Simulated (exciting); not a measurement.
Ca2NF, space group R-3m, N K edge of atom 4, with 6 Ca at 2.40 Å (octahedral, site symmetry -3m); the tensor is averaged over the atoms equivalent by symmetry. Method: exciting, all-electron LAPW+lo, LDA, exchange and screened direct term (singlet BSE), 3×3×3 shifted k points, 33 conduction bands, |G+q| up to 3 bohr⁻¹, full RPA screening with nempty = 58, Lorentzian half width 0.45 eV.

```
Ca F N
1.0
     1.77174    1.02292    5.82152
    -1.77174    1.02292    5.82152
     0.00000   -2.04583    5.82152
Ca F N
2 1 1
Cartesian
  0.0000 0.0000 12.8993
  0.0000 0.0000 4.5653
  0.0000 0.0000 8.7323
  0.0000 0.0000 0.0000
```

Energy from the Kohn–Sham onset, core level to the lowest empty state found on the meshes used; scaled to the maximum of the polarisation mean:

```tsv
E (eV)	curve 1	curve 2
-3.5	0.02	0.03
-3.0	0.03	0.04
-2.5	0.04	0.05
-2.0	0.05	0.07
-1.5	0.07	0.09
-1.0	0.10	0.14
-0.5	0.18	0.26
0.0	0.33	0.57
0.5	0.55	1.05
1.0	0.68	1.39
1.5	0.88	1.18
2.0	1.00	0.99
2.5	0.99	0.88
3.0	0.91	0.76
3.5	0.85	0.70
4.0	0.80	0.69
4.5	0.91	0.66
5.0	0.81	0.59
5.5	0.51	0.43
6.0	0.31	0.41
6.5	0.27	0.48
7.0	0.27	0.39
7.5	0.35	0.36
8.0	0.36	0.31
8.5	0.42	0.33
9.0	0.41	0.32
9.5	0.38	0.25
10.0	0.36	0.20
10.5	0.33	0.16
11.0	0.31	0.13
11.5	0.34	0.13
12.0	0.30	0.19
12.5	0.23	0.29
13.0	0.20	0.36
13.5	0.16	0.28
14.0	0.15	0.22
14.5	0.15	0.20
15.0	0.13	0.17
15.5	0.13	0.16
16.0	0.12	0.16
16.5	0.11	0.14
17.0	0.14	0.15
17.5	0.17	0.19
18.0	0.18	0.20
18.5	0.19	0.20
19.0	0.24	0.21
19.5	0.24	0.25
20.0	0.27	0.41
20.5	0.28	0.59
21.0	0.28	0.51
```

Question: The curves are the diagonal elements of Im ε for ε ∥ c and ⊥ c. Which is which?

Curve 1: ε ⊥ c, maxima 2.1 eV (1.01), 4.5 eV (0.91) and 8.7 eV (0.43); 1 lower ones aren't listed. Curve 2: ε ∥ c, maxima 0.9 eV (1.39), 3.7 eV (0.71) and 20.6 eV (0.59); 3 lower ones aren't listed. A K edge probes the empty p states along ε, which follow the bonds' lengths and directions.

Measured cost of this study's runs, whether or not they are used above (exciting, LDA, LAPW, Ca2NF, 4 atoms), all on 2 MPI ranks of Arm Neoverse V1, shared host:

| run | k-mesh | empty bands | runs | wall time |
| --- | --- | --- | --- | --- |
| SCF | 4×4×4 | – | 2 | 36 to 38 s each |
| core-level BSE | 3×3×3 | 33 | 1 | 15 min |

Each time is that of one step. Some steps read the files of earlier runs, which need not all be listed here.

[Banner, clock and machine lines of the logs are left out without a mark of their own.]

[Logs are printed without paths, hosts, clocks, repeated set-up lines and the standing remarks that a program may print on its own settings, such as how far it seeks lower states.]

[Hosts, paths, dates, database ids (printed as entryN), source tags and the programs' standing remarks are cut or masked in the printed files.]
